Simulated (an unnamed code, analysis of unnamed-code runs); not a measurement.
# Charge state 0 of V_Cl (F centre) in NaCl (Fm-3m)

One charge state (0) of a vacancy in NaCl (Fm-3m), run in a cell of 216 host atoms with 1 Cl taken out.

Method: plane-wave PAW DFT, PBEsol; relaxation and single points of a defect supercell, in the unnamed code.

### Step 1. The starting structure

The cell holds 215 atoms: 108 Na and 107 Cl. Cell: a = 16.800 Å, b = 16.800 Å, c = 16.800 Å, α = 90.0°, β = 90.0°, γ = 90.0°. It derives from NaCl (space group Fm-3m). Nearest the centre at fractional (0.500, 0.500, 0.500): Na115 at 2.80 Å, Na130 at 2.80 Å, Na177 at 2.80 Å, Na106 at 2.80 Å, Na108 at 2.80 Å, Na107 at 2.80 Å, Cl142 at 3.96 Å, Cl189 at 3.96 Å.

Screening for the image-charge correction: ε∞ = 2.57, ε0 = 6.01, computed on the host (DFPT, PBEsol).

The cell's shortest repeat is 16.8 Å.

The run is spin-polarised, with the moment locked to 1 μB.

### Step 2. Relaxing the atoms, PBEsol

Each atom starts 0.05 Å or so off its site in a random direction: a symmetric start keeps its symmetry, and would miss off-centre moves and Jahn–Teller distortions. Forces are taken at the zone centre alone. The electron count is odd, so at least one spin is unpaired; this run locks the moment at 1 μB.

The input, q0_M1.relax_smeared/input.yaml:

```yaml
crystal:
  lattice:
    - [5.6, 0.0, 0.0]
    - [0.0, 5.6, 0.0]
    - [0.0, 0.0, 5.6]
  atoms:
    - { symbol: Na, position: [0.0, 0.0, 0.0] }
    - { symbol: Na, position: [0.0, 0.5, 0.5] }
    - { symbol: Na, position: [0.5, 0.0, 0.5] }
    - { symbol: Na, position: [0.5, 0.5, 0.0] }
    - { symbol: Cl, position: [0.0, 0.0, 0.5] }
    - { symbol: Cl, position: [0.0, 0.5, 0.0] }
    - { symbol: Cl, position: [0.5, 0.0, 0.0] }
    - { symbol: Cl, position: [0.5, 0.5, 0.5] }
  supercell: [3, 3, 3]
  defects: [{ vacancy: 111 }]
basis:
  ecutwfc: 420
  xc_grid: 2
hamiltonian:
  xc: pbesol
kpoints:
  mp_grid: { grid: [1, 1, 1] }
magnetization:
  spin_polarized: true
  initial_magnetization: 1
  spin_locking: { lock_magnetization: hard }
scf:
  occupations: { method: fermi_dirac, width: 0.01 }
  max_iter: 60
output:
  forces: true
  charged_corrections: { epsilon: 2.57, static_epsilon: 6.01 }
relax:
  f_tol: 0.01
  max_steps: 80
  random_displacement: { amplitude: 0.05, seed: 7 }
checkpoint:
  write: "../q0_M1.relax_smeared.run"
  compress: false
  write_wavefunctions: true
  write_every: 100000
```

Command:

```
$ dft run input.yaml --threads 12 --pin off --max-ram 56524MiB --backend cuda --events-out ev --progress --plain --runs-dir out
```

Numbers of over 12 decimals in the logs are rounded to 6 here.

Log:

```text
[... repeated set-up lines and file paths are left out, and long positions are rounded to six places ...]
Engine: dft, aarch64-unknown-linux-gnu
Pseudopotentials: kind: paw
Pseudopotential: Na, paw, valence charge 9, recommended cutoff 420 eV (normal), Na.paw
Pseudopotential: Cl, paw, valence charge 7, recommended cutoff 420 eV (normal), Cl.paw
Functional definition: PBEsol
  exchange = pbesol_x
  correlation = pbesol_c
[...]
Crystal: 215 atoms, lattice volume = 4741.632 Å³
Basis set: ecut = 420 eV, 92589 PW (Γ), exchange–correlation on 240×240×240 points (8 copies of the dense FFT grid, shifted against one another)
Bands: 1076, of which v1, the nominal top of the filled ones, is band 861 counted from 1 (860 counted from 0)
Symmetry: 1 space group operations
k-points: 1
Non-local potential: Na, projectors of the file, l = 0: 3, l = 1: 2, l = 2: 1
Non-local potential: Cl, projectors of the file, l = 0: 2, l = 1: 2, l = 2: 2
PAW form: soft (Blöchl's): semilocal exchange-correlation on the pseudo side does not see the compensation charge
PAW frozen core: Na, regenerated for the run's functional, and the local potential with it (the file was generated under x = pbe(κ = 0.804, μ = 0.219515), c = pbe(β = 0.066725))
PAW frozen core: Cl, regenerated for the run's functional, and the local potential with it (the file was generated under x = pbe(κ = 0.804, μ = 0.219515), c = pbe(β = 0.066725))
PAW one-centre angular grid: Na, 110 points (default); XC on 64 Gauss nodes
PAW one-centre angular grid: Cl, 110 points (default); XC on 64 Gauss nodes
Initial density: superposition of atomic densities (chi_scale 0.1, normalization cell, long waves kept (reshape's long-wave potential 0.29 eV rms))
Starting moments: Σ|m| = 1 μB on 215 of 215 sites
Initial wavefunctions: pseudopotential atomic-orbital guess
[...]
Functional: x = pbesol(κ = 0.804, μ = 0.123457), c = pbesol(β = 0.046)
SCF iter   1: F=—  HF=-273390.630171 eV  |F-HF|=—  |Δ(HF+E_count)|=         —  Δρ=3.50e-2 (↑3.46e-2 ↓3.50e-2)  dr2=2.12e2  dr2_m=3.22e-2  M=1.000 μB ∫|m|=1.036 μB  β_m=0.30  ethr=3.10e-3  ⟨swp⟩=5.0  Hψ=7506  notcnv=0  defer=155
preconditioner: auto → Resta (q_TF=auto, 2.304 Å⁻¹)  ε∞=3.0  [insulator: Δε(μ)=1.860 eV  Ē_g=11.246 eV  σ=0.010 eV  W_gap=1.00  n_scr=948 (ndim 8)  ℏωp=15.8 eV  f_vac=0.001  D(μ)=0.00/eV (n_scr^D=0)  ε∞_Penn≈3.0]
spin=Collinear: Resta preconditioning applied to the charge; magnetization (m = ρ↑ − ρ↓) channel mixes plain (no charge-response kernel on spin).
SCF iter   2: F=—  HF=-273325.560585 eV  |F-HF|=—  |Δ(HF+E_count)|=    6.51e1  Δρ=2.07e-2 (↑2.04e-2 ↓2.07e-2)  dr2=8.31e1  dr2_m=1.74e-2  M=1.000 μB ∫|m|=1.027 μB  β_m=0.52  ethr=3.10e-3  ⟨swp⟩=2.0  Hψ=3990  notcnv=0  defer=422
[...]
SCF iter   8: F=-273285.183246 eV  HF=-273285.183247 eV  |F-HF|=1.21e-6  |Δ(HF+E_count)|=   6.45e-5  Δρ=2.77e-6 (↑2.69e-6 ↓2.77e-6)  dr2=9.29e-7  dr2_m=1.90e-9  M=1.000 μB ∫|m|=1.017 μB  ethr=1.45e-10  ⟨swp⟩=3.0  Hψ=5594  notcnv=0
SCF 1 converged in 8 iterations: F = -273285.183246 eV  dr2 = 9.29e-7
  greatest PAW one-centre occupation: 0.999 electrons in one spin orbital (limit 2), on the Na atom at site 83 (counted from 0), in its partial waves of l = 0
relax step   1: F+E_penalty+E_count = -273285.18324572 eV  Δ(F+E_penalty+E_count) = +0.000e0 eV  max|allowed force component| = 1.855e-1 eV/Å  Δτ_max = 0.0000 Å  (8 SCF iters, dr2 threshold 2.50e-6 eV, accepted)
[... the SCF cycles and remarks between the steps are left out from here to the last step ...]
relax step   2: F+E_penalty+E_count = -273285.69039704 eV  Δ(F+E_penalty+E_count) = -5.072e-1 eV  max|allowed force component| = 8.261e-2 eV/Å  Δτ_max = 0.0759 Å  (7 SCF iters, dr2 threshold 2.15e-6 eV, accepted)
relax step   3: F+E_penalty+E_count = -273285.79019634 eV  Δ(F+E_penalty+E_count) = -9.980e-2 eV  max|allowed force component| = 4.833e-3 eV/Å  Δτ_max = 0.0481 Å  (6 SCF iters, dr2 threshold 4.27e-7 eV, accepted)
[...]
SCF 4 converged in 3 iterations: F = -273285.790196 eV  dr2 = 1.90e-8
relax step   4: F+E_penalty+E_count = -273285.79019642 eV  Δ(F+E_penalty+E_count) = -7.963e-8 eV  max|allowed force component| = 4.813e-3 eV/Å  Δτ_max = 0.0000 Å  (3 SCF iters, accepted)
[...]
SCF converged after 3 iterations
[...]
- { symbol: Cl, position: [0.833495, 0.166711, 0.500041] }
    - { symbol: Na, position: [0.666756, 6.573110527813468e-6, 0.666858] }
    - { symbol: Na, position: [0.666694, 0.166831, 0.833461] }
    - { symbol: Na, position: [0.833355, 5.7269985085972067e-5, 0.833458] }
    - { symbol: Na, position: [0.833425, 0.166680, 0.666754] }
    - { symbol: Cl, position: [0.666733, 0.000178, 0.833384] }
    - { symbol: Cl, position: [0.666738, 0.166775, 0.666706] }
    - { symbol: Cl, position: [0.833379, 0.000122, 0.666779] }
    - { symbol: Cl, position: [0.833432, 0.166761, 0.833317] }
    - { symbol: Na, position: [0.666795, 0.333406, 1.72037493162914e-5] }
    - { symbol: Na, position: [0.666805, 0.500011, 0.166621] }
    - { symbol: Na, position: [0.833374, 0.333330, 0.166502] }
    - { symbol: Na, position: [0.833500, 0.500088, -2.318248384443321e-5] }
    - { symbol: Cl, position: [0.666713, 0.333405, 0.166690] }
    - { symbol: Cl, position: [0.666810, 0.500071, 2.809701735972146e-5] }
    - { symbol: Cl, position: [0.833519, 0.333398, -0.000127] }
    - { symbol: Cl, position: [0.833485, 0.500018, 0.166607] }
    - { symbol: Na, position: [0.666883, 0.333302, 0.333378] }
    - { symbol: Na, position: [0.667001, 0.500092, 0.499990] }
    - { symbol: Na, position: [0.833577, 0.333220, 0.499950] }
    - { symbol: Na, position: [0.833633, 0.500036, 0.333292] }
    - { symbol: Cl, position: [0.666644, 0.333490, 0.500035] }
    - { symbol: Cl, position: [0.666632, 0.500087, 0.333377] }
    - { symbol: Cl, position: [0.833507, 0.333434, 0.333276] }
    - { symbol: Cl, position: [0.833401, 0.499985, 0.500044] }
    - { symbol: Na, position: [0.666858, 0.333438, 0.666769] }
    - { symbol: Na, position: [0.666810, 0.500205, 0.833574] }
    - { symbol: Na, position: [0.833458, 0.333407, 0.833270] }
    - { symbol: Na, position: [0.833553, 0.500093, 0.666691] }
    - { symbol: Cl, position: [0.666741, 0.333507, 0.833336] }
    - { symbol: Cl, position: [0.666653, 0.500115, 0.666696] }
    - { symbol: Cl, position: [0.833427, 0.333435, 0.666622] }
    - { symbol: Cl, position: [0.833514, 0.500116, 0.833380] }
    - { symbol: Na, position: [0.666894, 0.666808, 9.804767824072071e-5] }
    - { symbol: Na, position: [0.666805, 0.833389, 0.166804] }
    - { symbol: Na, position: [0.833550, 0.666669, 0.166784] }
    - { symbol: Na, position: [0.833396, 0.833537, 0.000224] }
    - { symbol: Cl, position: [0.666838, 0.666685, 0.166648] }
    - { symbol: Cl, position: [0.666745, 0.833497, 9.075847509623396e-5] }
    - { symbol: Cl, position: [0.833512, 0.666821, 8.327481965603257e-5] }
    - { symbol: Cl, position: [0.833497, 0.833445, 0.166813] }
    - { symbol: Na, position: [0.666780, 0.666719, 0.333327] }
    - { symbol: Na, position: [0.666950, 0.833505, 0.500096] }
    - { symbol: Na, position: [0.833527, 0.666730, 0.500137] }
    - { symbol: Na, position: [0.833513, 0.833400, 0.333471] }
    - { symbol: Cl, position: [0.666629, 0.666691, 0.500012] }
    - { symbol: Cl, position: [0.666804, 0.833405, 0.333405] }
    - { symbol: Cl, position: [0.833402, 0.666688, 0.333397] }
    - { symbol: Cl, position: [0.833547, 0.833482, 0.500078] }
    - { symbol: Na, position: [0.666797, 0.666715, 0.666722] }
    - { symbol: Na, position: [0.666742, 0.833447, 0.833462] }
    - { symbol: Na, position: [0.833476, 0.666828, 0.833438] }
    - { symbol: Na, position: [0.833569, 0.833439, 0.666829] }
    - { symbol: Cl, position: [0.666775, 0.666818, 0.833448] }
    - { symbol: Cl, position: [0.666833, 0.833386, 0.666728] }
    - { symbol: Cl, position: [0.833381, 0.666745, 0.666758] }
    - { symbol: Cl, position: [0.833419, 0.833484, 0.833470] }
```

Run time: 14 s. Hardware: 1 × NVIDIA GB200 with 12 threads of Arm Neoverse V2, shared host; peak memory 6.2 GiB; 33 s of CPU time.

Relaxation path:

```
step  energy less that of the first step (eV)  largest force component (eV/Å)
   1                                   0.0000                          0.1855
   2                                  -0.5072                          0.0826
   3                                  -0.6070                          0.0048
   4                                  -0.6070                          0.0048
```

The atoms that moved most (Å, from the sites as typed, ahead of the random displacement, the mean shift of all atoms taken out):

| atom | dx | dy | dz | length |
| --- | --- | --- | --- | --- |
| Na107 | 0.000 | -0.010 | 0.000 | 0.010 |
| Na108 | -0.002 | 0.001 | -0.008 | 0.009 |
| Na106 | -0.008 | -0.002 | 0.000 | 0.008 |
| Na130 | -0.003 | 0.007 | 0.000 | 0.007 |
| Na82 | 0.001 | -0.005 | -0.002 | 0.006 |
| Na98 | -0.003 | 0.003 | -0.003 | 0.005 |

The largest force component ends at 0.0048 eV/Å, within the tolerance of 0.01 eV/Å. The energy fell by 0.61 eV, counted from the randomly displaced start.

The atoms nearest to the centre after the run:

```
 atom  distance (Å)
Na115         2.805
Na177         2.806
Na106         2.806
Na108         2.808
Na107         2.808
Na130         2.808
Cl111         3.955
Cl109         3.956
Cl110         3.956
Cl117         3.957
Cl118         3.958
Cl180         3.958
Cl132         3.958
Cl181         3.959
Cl142         3.959
Cl134         3.959
```

### Step 3. Single point on the relaxed structure

This run also reports how far each state near the gap is spread, and the spin density at the nuclei.

The input, q0_M1.point/input.yaml:

```yaml
crystal:
  checkpoint: "../q0_M1.relax_smeared.run"
  host: checkpoint
basis:
  ecutwfc: 420
  xc_grid: 2
hamiltonian:
  xc: pbesol
kpoints:
  mp_grid: { grid: [1, 1, 1] }
magnetization:
  spin_polarized: true
  initial_magnetization: 1
  spin_locking: { lock_magnetization: hard }
scf:
  occupations: { method: fermi_dirac, width: 0.01 }
  max_iter: 60
output:
  forces: true
  eigenvalues: true
  charged_corrections:
    epsilon: 2.57
    static_epsilon: 6.01
    defect_position: [0.5, 0.5, 0.5]
  eigenstates: { localisation: true }
  populations: true
  efg: {}
  band_densities: [{ bands: [v1, v1] }, { bands: [c1, c1] }]
  write_density: true
  write_potential: true
  volumetric_format: npy
  elf: true
checkpoint:
  read: "../q0_M1.relax_smeared.run"
  write: "../q0_M1.point.run"
  compress: false
  write_wavefunctions: false
  write_every: 100000
```

Log:

```text
crystal.checkpoint: the structure is that of <dir>, a `relax` run, at its step 4: its result, under pbesol at a charge of 0 e; 215 atoms read, 0 with a starting moment; crystal.structure_sha256 for th [...]
[...]
Crystal: 215 atoms, lattice volume = 4741.632 Å³
Basis set: ecut = 420 eV, 92589 PW (Γ), exchange–correlation on 240×240×240 points (8 copies of the dense FFT grid, shifted against one another)
Bands: 1076, of which v1, the nominal top of the filled ones, is band 861 counted from 1 (860 counted from 0)
[...]
SCF iter   2: F=-273285.790196 eV  HF=-273285.790196 eV  |F-HF|=8.67e-9  |Δ(HF+E_count)|=   5.59e-9  Δρ=1.84e-7 (↑1.84e-7 ↓1.83e-7)  dr2=1.27e-8  dr2_m=8.57e-12  M=1.000 μB ∫|m|=1.018 μB  ethr=1.10e-1 [...]
SCF 1 converged in 2 iterations: F = -273285.790196 eV  dr2 = 1.27e-8
[...]
SCF converged after 2 iterations
Magnetization: 1.0000 μB (861.0000 up, 860.0000 down)
Absolute magnetization: 1.0187 μB (∫|ρ↑−ρ↓|, with the PAW one-centre terms)
[...]
spilling = 0.002608 (of n_electrons = 1721.000000)
--- Band densities, each state counted as filled ---
[...]
```

Wall time 21 s (1 × NVIDIA GB200 with 12 threads); peak memory 5.2 GiB; 2.9 min of CPU time.

States next to the filling edge at the first k-point, on the run's own zero (eigenstates.tsv). The participation number counts the atoms that a state is spread over, of 215; bands count from 0.

```csv
spin,band,energy (eV),occupation,participation,largest share on,share
down,854,1.042,1.00,80.3,Cl79,0.03
down,855,1.042,1.00,80.2,Cl79,0.04
down,856,1.042,1.00,76.0,Cl85,0.02
down,857,1.167,1.00,116.3,Cl30,0.01
down,858,1.167,1.00,116.2,Cl79,0.01
down,859,1.167,1.00,116.2,Cl13,0.01
down,860,6.003,0.00,47.7,Na115,0.05
down,861,6.537,0.00,38.0,Na115,0.06
down,862,7.257,0.00,130.4,Na107,0.02
down,863,7.257,0.00,133.5,Na115,0.02
down,864,7.258,0.00,128.2,Na177,0.02
up,855,1.042,1.00,80.1,Cl79,0.04
up,856,1.042,1.00,75.8,Cl85,0.02
up,857,1.167,1.00,116.0,Cl30,0.01
up,858,1.167,1.00,115.9,Cl79,0.01
up,859,1.167,1.00,115.8,Cl13,0.01
up,860,5.260,1.00,10.6,Na115,0.12
up,861,6.295,0.00,199.7,Na115,0.01
up,862,7.211,0.00,103.0,Na107,0.04
up,863,7.212,0.00,106.7,Na108,0.04
up,864,7.212,0.00,103.7,Na177,0.04
up,865,7.303,0.00,121.2,Na34,0.02
```

Under PBEsol at the zone centre alone, the highest filled state is spin up, spread over 11 of 215 atoms, and the lowest empty one, 0.74 eV above it, is spin down, spread over 48 of 215 atoms.

The atoms' spheres hold 0.20 of the 1 μB, none over 0.02 μB.

Contact couplings A = (2/3) μ0 ge μB gN μN ρs / (2S h), for each element's most abundant magnetic isotope:

```
 atom  isotope  distance from the centre (Å)  contact spin density (e/Å³)  A (MHz)
Na177     23Na                          2.81                        0.387     67.8
Na115     23Na                          2.80                        0.386     67.7
Na130     23Na                          2.81                        0.385     67.4
Na106     23Na                          2.81                        0.383     67.2
Na108     23Na                          2.81                        0.383     67.1
Na107     23Na                          2.81                        0.381     66.8
Cl204     35Cl                          3.96                        0.277     18.0
Cl142     35Cl                          3.96                        0.277     18.0
Cl189     35Cl                          3.96                        0.276     18.0
Cl117     35Cl                          3.96                        0.276     18.0
```

From the caveats of place-levels on the PBEsol run of this state at the zone centre alone, each cut to its opening words:

- charge 0 (1 μB): its only k-point is the zone centre, where a defect's energies can be off by tenths of an eV or more
- charge 0 (1 μB): flagged: stability check not made

### Step 4. Results

- charge: 0
- total moment: 1.00 μB, locked in the input
- energy gained in the first finished relaxation of this state as set up: 0.61 eV, from the randomly displaced start
- largest displacement from the ideal sites: 0.01 Å
- atoms nearest to the centre: Na 2.80, Na 2.81, Na 2.81, Na 2.81, Na 2.81, Na 2.81 Å
- highest filled state at the first k-point: spin up, spread over 11 of 215 atoms
- lowest empty state at the first k-point: 0.74 eV above it, spin down, spread over 48 of 215 atoms
- largest contact hyperfine coupling: 68 MHz (23Na, Na177)

**Reading.** At charge 0 the cell relaxes by 0.61 eV from its start (a figure that depends in part on that start) in its first finished relaxation; after the last one (PBEsol) atoms stand up to 0.01 Å from the ideal sites; at the first k-point the highest filled state is spread over 11 of 215 atoms and the lowest empty one lies 0.74 eV above it. place-levels (PBEsol) holds charge 0 at 1 μB. The energy fell by 0.607 eV from the randomly displaced start; against the sites as typed, Na107 ends farthest off, by 0.01 Å, once the mean shift is taken out. Keep in mind: PBEsol makes the gap too small and tends to spread out bound carriers.

[Logs are printed without paths, hosts, clocks, repeated set-up lines and the standing remarks that a program may print on its own settings, such as how far it seeks lower states.]

[Hosts, paths, dates, database ids (printed as entryN), source tags and the programs' standing remarks are cut or masked in the printed files.]

[A defect's name tells the site on which it was built; relaxed atoms can leave that site.]

[For some hosts the program warned that the k-mesh of the response run may be too coarse for force constants and the static dielectric constant; such warnings are not shown here.]
